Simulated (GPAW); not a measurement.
# Second-order optical response of CdTe

How strongly does CdTe double the frequency of light? The cell comes from an older database entry, whose edges can differ from later determinations, mostly by under a per cent.

Main program and level: GPAW 26.7.0; DFT, LDA, plane-wave PAW (GPAW data sets), scalar-relativistic, independent-particle second-harmonic generation.

Most raw output is cut from this account.

The database entry behind the starting cell differs from later determinations by our own check (an axis about 1.1 % short against later determinations), so it need not match the best structure at ambient conditions.

### 1. The starting structure

The structure is cubic, space group F-43m (No. 216). The conventional cell has a = 6.410 Å, b = 6.410 Å, c = 6.410 Å, α = 90.00°, β = 90.00°, γ = 90.00°. Te has 4 Cd at 2.78 Å nearest. Nearest to Cd lie 4 Te at 2.78 Å. Farther neighbours and most contacts between anions are not listed.

### 2. Ground state

The self-consistent density comes first; it also tells whether there is a gap, which decides the occupations and the need for a Drude term.

This step: DFT, LDA, plane-wave PAW (GPAW data sets), scalar-relativistic, ground state (GPAW 26.7.0).

Contents of gs.py:

```python
from ase import Atoms
from ase.dft.bandgap import bandgap
from gpaw import GPAW, PW, FermiDirac

atoms = Atoms(['Te', 'Cd'],
              cell=[[0.00000000, 3.20500000, 3.20500000],
                    [3.20500000, 0.00000000, 3.20500000],
                    [3.20500000, 3.20500000, 0.00000000]],
              scaled_positions=[[0.75000000, 0.75000000, 0.75000000],
                                [0.00000000, 0.00000000, 0.00000000]],
              pbc=[True, True, True])
atoms.calc = GPAW(mode=PW(450), xc='LDA', kpts={'size': (6, 6, 6), 'gamma': True},
                  occupations=FermiDirac(0.05), maxiter=150, txt='gs.txt')
print('energy (eV)', atoms.get_potential_energy())
print('Fermi level (eV)', atoms.calc.get_fermi_level())
print('valence electrons', atoms.calc.get_number_of_electrons())
print('gap (eV)', bandgap(atoms.calc, output=None)[0])
print('direct gap (eV)', bandgap(atoms.calc, direct=True, output=None)[0])
atoms.calc.write('gs.gpw')
```

Started as:

```console
$ OMP_NUM_THREADS=1 python gs.py
```

Run time: 5.4 s. Hardware: 1 thread of Arm Neoverse V2, shared host; peak memory 0.14 GiB.

Numbers from this step:

```
energy                 : -6.297 eV
Fermi energy           : 4.110 eV
gap on the k-mesh      : 0.6080 eV
direct gap on the mesh : 0.6080 eV
electrons              : 18
```

There is a gap, 0.61 eV on this mesh (points off the mesh can give less).

### 3. Momentum matrix elements

Second-order sums need momentum matrix elements between all pairs of bands on a mesh that isn't folded by the point group.

This step: DFT, LDA, plane-wave PAW (GPAW data sets), scalar-relativistic, bands at fixed density, momentum matrix elements (GPAW 26.7.0).

Contents of nlo.py:

```python
from ase.dft.bandgap import bandgap
from gpaw import GPAW, FermiDirac
from gpaw.nlopt.matrixel import make_nlodata

calc = GPAW('gs.gpw').fixed_density(kpts={'size': (12, 12, 12), 'gamma': True}, nbands=25, convergence={'bands': 19},
                                    occupations=FermiDirac(0.001), symmetry={'point_group': False, 'time_reversal': True}, txt='nlo.txt')
print('gap (eV)', bandgap(calc, output=None)[0])
print('direct gap (eV)', bandgap(calc, direct=True, output=None)[0])
print('top band over the Fermi level (eV)', min(calc.get_eigenvalues(kpt=k)[18] for k in range(len(calc.get_ibz_k_points()))) - calc.get_fermi_level())
calc.write('nlo.gpw', mode='all')
make_nlodata('nlo.gpw', ni=0, nf=19).write('mml.npz')
```

Started as:

```console
$ OMP_NUM_THREADS=1 python nlo.py
```

Wall time 7.4 min (1 thread); peak memory 1 GiB.

### 4. Second-harmonic generation

χ(2) couples two photons to one and vanishes in a crystal with a centre of inversion.

This step: DFT, LDA, plane-wave PAW (GPAW data sets), scalar-relativistic, independent-particle second-harmonic generation (GPAW 26.7.0).

Contents of shg.py:

```python
import numpy as np
from gpaw.mpi import world
from gpaw.nlopt.basic import NLOData
from gpaw.nlopt.shg import get_shg

nlodata = NLOData.load('mml.npz', comm=world)
w = np.linspace(0.05, 6, 121)
for pol in ['xyz']:
    x = get_shg(nlodata, freqs=w, eta=0.05, pol=pol, eshift=1.0, gauge='lg', out_name=f'shg_{pol}.npy')
    np.savetxt(f'shg_{pol}.txt', np.c_[w, x[1].real * 1e12, x[1].imag * 1e12], fmt='%.5g', header='eV, Re and Im chi(2) in pm/V')
```

Started as:

```console
$ OMP_NUM_THREADS=1 python shg.py
```

Wall time 28 s (1 thread); peak memory 0.11 GiB.

Numbers from this step:

- largest chi(2) component at low energy: 149.1 pm/V
- largest chi(2) at a resonance: 966.2 pm/V

The |χ(2)(−2ω;ω,ω)|, xyz by pump photon energy:

pump photon energy (eV), |χ(2)(−2ω;ω,ω)|, xyz (pm/V) and a bar:
```
      0.2        154 #####
      0.4        175 ######
      0.6        236 ########
      0.8        463 ################
      1.0        157 #####
      1.2        248 ########
      1.4        209 #######
      1.6        140 ####
      1.8        254 #########
      2.0        421 ###############
      2.2        404 ##############
      2.4        189 ######
      2.6        291 ##########
      2.8        319 ###########
      3.0        290 ##########
      3.2        842 ##############################
      3.4        355 ############
      3.6        154 #####
      3.8        195 ######
      4.0         69 ##
      4.2        110 ###
      4.4        102 ###
      4.6         85 ##
      4.8         85 ##
      5.0         35 #
      5.2        177 ######
      5.4        105 ###
      5.6         38 #
      5.8         96 ###
      6.0         21
```

### 5. Results

| Item | Value |
| --- | --- |
| largest chi(2) component at low energy (second-harmonic generation, xyz, scissors 1 eV) | 149 pm/V |

**Reading.** The largest component at low energy is 149 pm/V with a scissors shift of 1 eV; the highest resonance of the components run reaches 966 pm/V on the program's fine grid, a height that hangs on mesh and broadening. Heights and fine structure depend on the k-mesh and the broadening typed. These are independent-particle sums without local fields or excitons; the scissors shift is typed, and χ(2) falls as the gap grows. Spin-orbit coupling is left out although heavy atoms are present. Besides steps told in other documents, this task had 2 runs with a known fault of program or setting; those not told in a step above aren't shown.

[Machine, clock and banner lines and Python warnings are left out of the logs.]

[Logs are printed without paths, hosts, clocks, repeated set-up lines and the standing remarks that a program may print on its own settings, such as how far it seeks lower states.]

[Hosts, paths, dates, database ids (printed as entryN), source tags and the programs' standing remarks are cut or masked in the printed files.]
